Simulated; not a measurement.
# The complex V_N-V_Al in AlN (F-43m) at charge −2, part 2 of 2

How does the lattice of AlN (F-43m) respond to V_N-V_Al at charge −2, and which states lie at the filling edge? The model is a cell of 54 host atoms with 1 N and 1 Al taken out.

Plane-wave PAW DFT, r2SCAN; relaxation and single points of a defect supercell at fixed charge in a uniform background.

So far: The starting structure; Relaxing the atoms, r2SCAN.

### Step 3. Single point on the relaxed structure

Level of this step: plane-wave PAW DFT, r2SCAN; single point of a charged defect supercell on the structure relaxed with r2SCAN.

Defect states can disperse in a cell of this size, so the energy is taken again at a 2×2×2 shifted mesh, on the relaxed structure. This run also reports how far each state near the gap is spread, and the spin density at the nuclei.

The sampling is now a 2×2×2 shifted mesh.

File qm2_M2.point/input.yaml:

```yaml
crystal:
  checkpoint: "../qm2_M2.relax.run"
  host: checkpoint
total_charge: -2
basis:
  ecutwfc: 500
  xc_grid: 2
hamiltonian:
  xc: r2scan
kpoints:
  mp_grid: { grid: [2, 2, 2], shift: [0.5, 0.5, 0.5] }
magnetization:
  spin_polarized: true
  initial_magnetization: 2
  spin_locking: { lock_magnetization: hard }
scf:
  occupations: { method: fermi_dirac, width: 0.01 }
  max_iter: 60
output:
  forces: true
  eigenvalues: true
  charged_corrections:
    epsilon: 4.64
    static_epsilon: 8.52
    defect_position: [0.375, 0.375, 0.541667]
  eigenstates: { localisation: true }
  populations: true
  efg: {}
checkpoint:
  read: "../qm2_M2.relax.run"
  write: "../qm2_M2.point.run"
  compress: false
  write_wavefunctions: false
  write_every: 100000
```

Command:

```
$ dft run input.yaml --threads 4 --pin off --max-ram 7536MiB --backend cpu --events-out ev --progress --plain --runs-dir out
```

Numbers of over 12 decimals in the logs are rounded to 6 here.

The program printed:

```text
[...]
crystal.checkpoint: the structure is that of <dir>, a `relax` run, at its step 11: its result, under r2scan at a charge of -2 e; 52 atoms read, 0 with a starting moment; crystal.structure_sha256 for this input is
[...]
Crystal: 52 atoms, lattice volume = 563.217 Å³
Basis set: ecut = 500 eV, 14331 PW (Γ), exchange–correlation on 144×144×144 points (8 copies of the dense FFT grid, shifted against one another)
Bands: 158, of which v1, the nominal top of the filled ones, is band 105 counted from 1 (104 counted from 0)
Symmetry: 1 space group operations
[...]
k-points: 4 of 8 (time reversal used)
[...]
Stability of the state it starts from, as read at its close in the collinear treatment: not read, because the mixer in use, unlike msr1, does not test its closes by its own steps (another_mixer); its run was given moments
Starting moments: Σ|m| = 2 μB on 52 of 52 sites; this step starts from the density that it was given
[...]
SCF iter  15: F=-24113.112307 eV  HF=-24113.112307 eV  |F-HF|=2.36e-9  |Δ(HF+E_count)|=   2.90e-8  Δρ=1.08e-6 (↑6.41e-7 ↓1.08e-6)  dr2=1.30e-8  dr2_τ=1.70e-10  dr2_m=9.66e-10  M=2.000 μB ∫|m|=2.190 μB  ethr=3.45e-11  ⟨swp⟩=3.6  Hψ=2850  notcnv=0
SCF 1 converged in 15 iterations: F = -24113.112307 eV  dr2 = 1.30e-8
[...]
this state was not tested for a lower state beside it, because the mixer in use, unlike msr1, does not test its closes by its own steps (another_mixer; see scf.mixing.algorithm and scf.lower_state_search)
SCF converged after 15 iterations
Magnetization: 2.0000 μB (106.0000 up, 104.0000 down)
Absolute magnetization: 2.1984 μB (∫|ρ↑−ρ↓|, with the PAW one-centre terms)
[...]
Per-site moments (μB) at R_I (Å): [(0.000508326, 0.779198), (-0.000717011, 0.777814), (0.000788789, 0.777935), [... 49 left out ...]
Free energy (F): -24113.112307 eV
[...]
Internal energy: -24113.112200 eV  (E = F + TS)
E sigma→0 (E₀):  -24113.112254 eV
Entropy (-TS):   -0.000107 eV (-0.002 meV/atom)
Fermi energy:    8.836320 (↑ 10.255926, ↓ 7.748766) eV
[...]
--- Forces (eV/Å), atoms counted from 1 ---
  atom   1  Al     0.03718475     0.04196207     0.09359951
  atom   2  N      0.02304783     0.01289205    -0.10855714
  [... 9 atoms left out ...]
  atom  12  N     -0.11068228     0.06309017    -0.00699795
  [... 3 atoms left out ...]
  atom  16  N     -0.05677709    -0.00601980     0.09273028
  [... 7 atoms left out ...]
  atom  24  N      0.06149942    -0.12108482     0.00012505
  [... 2 atoms left out ...]
  atom  27  Al    -0.02712587    -0.02682223    -0.01428234
  atom  28  N     -0.14596735    -0.15663044    -0.07186497
  [... 2 atoms left out ...]
  atom  31  Al     0.04053363    -0.16040209     0.00157914
  [... 6 atoms left out ...]
  atom  38  N      0.00632824    -0.05396203     0.09201622
  atom  39  Al     0.03912798     0.00203830    -0.30451264
  [... 3 atoms left out ...]
  atom  43  Al    -0.15345750     0.06265184    -0.00295790
  [... 1 atom left out ...]
  atom  45  Al    -0.19669679     0.22006055     0.12696864
  [... 7 atoms left out ...]
  max |Σ_I F_I| component: 4.05e-2 eV/Å
--- PAW observables at the nuclei: V_zz in 10²¹ V/m², potentials from the cell's mean, atoms counted from 1 ---
  [... 22 lines on atoms farther from the defect left out ...]
  atom  12  N  V_zz =    +5.334627   η = 0.0124   by run symmetry: allowed
            electrostatic potential = -516.172283 V   contact ρ = 1410.982809 e/Å³   contact ρ_s (e/Å³): all electrons +0.583901, valence +1.120734
  [... 6 lines on atoms farther from the defect left out ...]
  atom  16  N  V_zz =    +1.427448   η = 0.3743   by run symmetry: allowed
[...]
atom  24  N  V_zz =    +1.758078   η = 0.1065   by run symmetry: allowed
[...]
atom  27  Al V_zz =    +0.747019   η = 0.9476   by run symmetry: allowed
[...]
atom  28  N  V_zz =    -0.462718   η = 0.1990   by run symmetry: allowed
[...]
atom  31  Al V_zz =    +1.605641   η = 0.1676   by run symmetry: allowed
[...]
atom  38  N  V_zz =    +1.430917   η = 0.3463   by run symmetry: allowed
[...]
atom  39  Al V_zz =    -1.719502   η = 0.4433   by run symmetry: allowed
[...]
atom  43  Al V_zz =    +1.687115   η = 0.1343   by run symmetry: allowed
[...]
atom  45  Al V_zz =    -2.348355   η = 0.0688   by run symmetry: allowed
[...]
--- Charged-cell corrections in eV (Makov–Payne, q = -2.000 e, ε = 4.640 of the electrons, 8.520 with the ions) ---
[...]
E_corr1          = +2.170758  (monopole, q²α_M/2εL)
  F Makov-Payne    = n/a  (the rows are of the electrons' constant alone; dft place-levels tells what screens the charge)
[...]
--- Band table (eV; the first three rows and the last of 8) ---
[...]
[... further k-points left out ...]
--- Löwdin populations: 52 sites ---
  site symbol       q [e]    m [muB]
     0     Al      1.8893     0.0041
     1      N      6.0825    -0.0001
  [... 9 atoms left out ...]
    11      N      5.9073     0.5393
  [... 3 atoms left out ...]
    15      N      6.0563     0.0083
  [... 7 atoms left out ...]
    23      N      6.0187     0.2692
  [... 2 atoms left out ...]
    26     Al      2.2172     0.2065
    27      N      6.0816     0.1101
  [... 2 atoms left out ...]
    30     Al      2.2321     0.1402
  [... 6 atoms left out ...]
    37      N      6.0553     0.0073
    38     Al      1.9090    -0.0055
  [... 3 atoms left out ...]
    42     Al      2.2344     0.1386
  [... 1 atom left out ...]
    44     Al      1.9027     0.0024
  [... 7 atoms left out ...]
  spilling = 0.009097 (of n_electrons = 210.000000)
```

It took 2 min on 4 threads of Arm Neoverse V1, shared host; peak memory 2.9 GiB; 7.8 min of CPU time.

Under r2SCAN at a 2×2×2 shifted mesh the largest force component on this structure is 0.30 eV/Å, so it isn't at rest in these settings.

From eigenstates.tsv, first k-point; energies on the run's zero. The participation number counts the atoms that a state is spread over, of 52; bands count from 0.

```tsv
spin	band	energy (eV)	occupation	participation	largest share on	share
down	98	6.033	1.00	17.3	N28	0.17
down	99	6.109	1.00	22.1	N28	0.12
down	100	6.126	1.00	22.6	N24	0.10
down	101	6.379	1.00	7.4	N28	0.26
down	102	7.028	1.00	10.5	Al43	0.17
down	103	7.625	1.00	4.7	N28	0.41
down	104	8.012	0.00	3.6	N12	0.42
down	105	10.943	0.00	18.7	Al43	0.12
down	106	11.401	0.00	31.4	Al27	0.09
down	107	11.433	0.00	47.0	Al3	0.04
down	108	11.638	0.00	45.6	Al27	0.04
up	100	6.058	1.00	19.2	N28	0.14
up	101	6.101	1.00	26.8	N52	0.08
up	102	6.621	1.00	13.5	N28	0.15
up	103	6.878	1.00	6.5	N24	0.33
up	104	7.206	1.00	4.6	N28	0.41
up	105	9.827	1.00	12.2	Al43	0.15
up	106	11.159	0.00	17.8	Al27	0.15
up	107	11.355	0.00	46.0	Al3	0.04
up	108	11.575	0.00	45.7	Al27	0.04
up	109	11.686	0.00	42.1	Al31	0.05
up	110	11.847	0.00	43.1	Al31	0.04
```

Under r2SCAN at the first k-point of a 2×2×2 shifted mesh, the highest filled state is spin up, spread over 12 of 52 atoms, and the lowest empty one, 1.82 eV below it, is spin down, spread over 4 of 52 atoms.

Löwdin populations of the atoms near the centre, and their excess over far atoms of the same element, which can also hold differences between inequivalent host sites (the log counts sites from 0):

```tsv
atom	distance from the centre (Å)	electrons	excess
Al43	2.29	2.234	0.337
Al31	2.29	2.232	0.335
Al27	2.34	2.217	0.320
N28	2.51	6.082	0.006
N24	2.54	6.019	-0.057
N12	2.58	5.907	-0.168
N16	3.19	6.056	-0.019
Al39	3.19	1.909	0.012
```

The largest moments in the atoms' spheres: N12 0.36, N24 0.18, N28 0.07, N52 0.05, N42 0.04, N32 0.04 μB.

Contact couplings A = (2/3) μ0 ge μB gN μN ρs / (2S h), for each element's most abundant magnetic isotope:

```tsv
atom	isotope	distance from the centre (Å)	contact spin density (e/Å³)	A (MHz)
Al27	27Al	2.34	1.83	158.1
Al31	27Al	2.29	0.230	19.9
Al43	27Al	2.29	0.191	16.5
N12	14N	2.58	0.584	14.0
N44	14N	3.26	0.554	13.3
N32	14N	3.26	0.546	13.1
Al17	27Al	3.22	-0.128	-11.1
Al11	27Al	3.24	-0.127	-11.0
Al9	27Al	4.98	0.119	10.3
Al21	27Al	4.98	0.117	10.1
```

From the caveats of place-levels on the r2SCAN run of this state at a 2×2×2 shifted mesh, each cut to its opening words:

- charge −2 (2 μB): it parts from the run at its places by a charge that spreads by about 2.1 Å along one vector (1.3 Å or more is wide), by its potential at epsilon 4.64, taken [...]
- charge −2 (2 μB): the host's ions (past the first shell or, of a walk that freed a part, those that it held) aren't shown at rest: they stand up to 0.066 Å off their sites, 0.48 [...]
- charge −2 (2 μB): its moments are held at its close (magnetization.spin_locking), by a field of 1.028 eV a Bohr magneton, and its energy and levels are of the state that this [...]
- charge −2 (2 μB): flagged: stability check not made

### Step 4. What came out

| Quantity | Value |
| --- | --- |
| charge | −2 |
| total moment | 2.00 μB, locked in the input |
| energy over the lowest state of this charge, uncorrected | 2.50 eV |
| energy gained in the first finished relaxation of this state as set up | 2.73 eV, from the randomly displaced start |
| largest displacement from the ideal sites | 0.21 Å |
| atoms nearest to the centre | Al 2.29, Al 2.29, Al 2.34, N 2.51, N 2.54, N 2.58 Å |
| correction by place-levels, image charge and alignment (r2SCAN) | 2.05 eV |
| highest filled state at the first k-point | spin up, spread over 12 of 52 atoms |
| lowest empty state at the first k-point | 1.82 eV below it, spin down, spread over 4 of 52 atoms |

**Reading.** At charge −2 the cell relaxes by 2.73 eV from its start (a figure that depends in part on that start) in its first finished relaxation; after the last one (r2SCAN) atoms stand up to 0.21 Å from the ideal sites; at the first k-point the highest filled state is spread over 12 of 52 atoms and the lowest empty one lies 1.82 eV below it. place-levels (r2SCAN) holds charge −2 at 0 μB (lowest) and 2 μB (2.43 eV over the lowest), and puts (−1/−2) at 2.45 eV above the valence top, with a gap of 3.93 eV. Another run of this charge, with another spin or start, lies 2.50 eV lower under r2SCAN at a 2×2×2 shifted mesh, so this is not the ground state. The energy fell by 2.730 eV from the randomly displaced start; against the sites as typed, N12 ends farthest off, by 0.21 Å, once the mean shift is taken out. Keep in mind: r2SCAN makes the gap too small and tends to spread out bound carriers; force components of up to 0.30 eV/Å remain in a run at the final settings.

[Logs are printed without paths, hosts, clocks, repeated set-up lines and the standing remarks that a program may print on its own settings, such as how far it seeks lower states.]

[Hosts, paths, dates, database ids (printed as entryN), source tags and the programs' standing remarks are cut or masked in the printed files.]

[A defect's name tells the site on which it was built; relaxed atoms can leave that site.]

[For some hosts the program warned that the k-mesh of the response run may be too coarse for force constants and the static dielectric constant; such warnings are not shown here.]
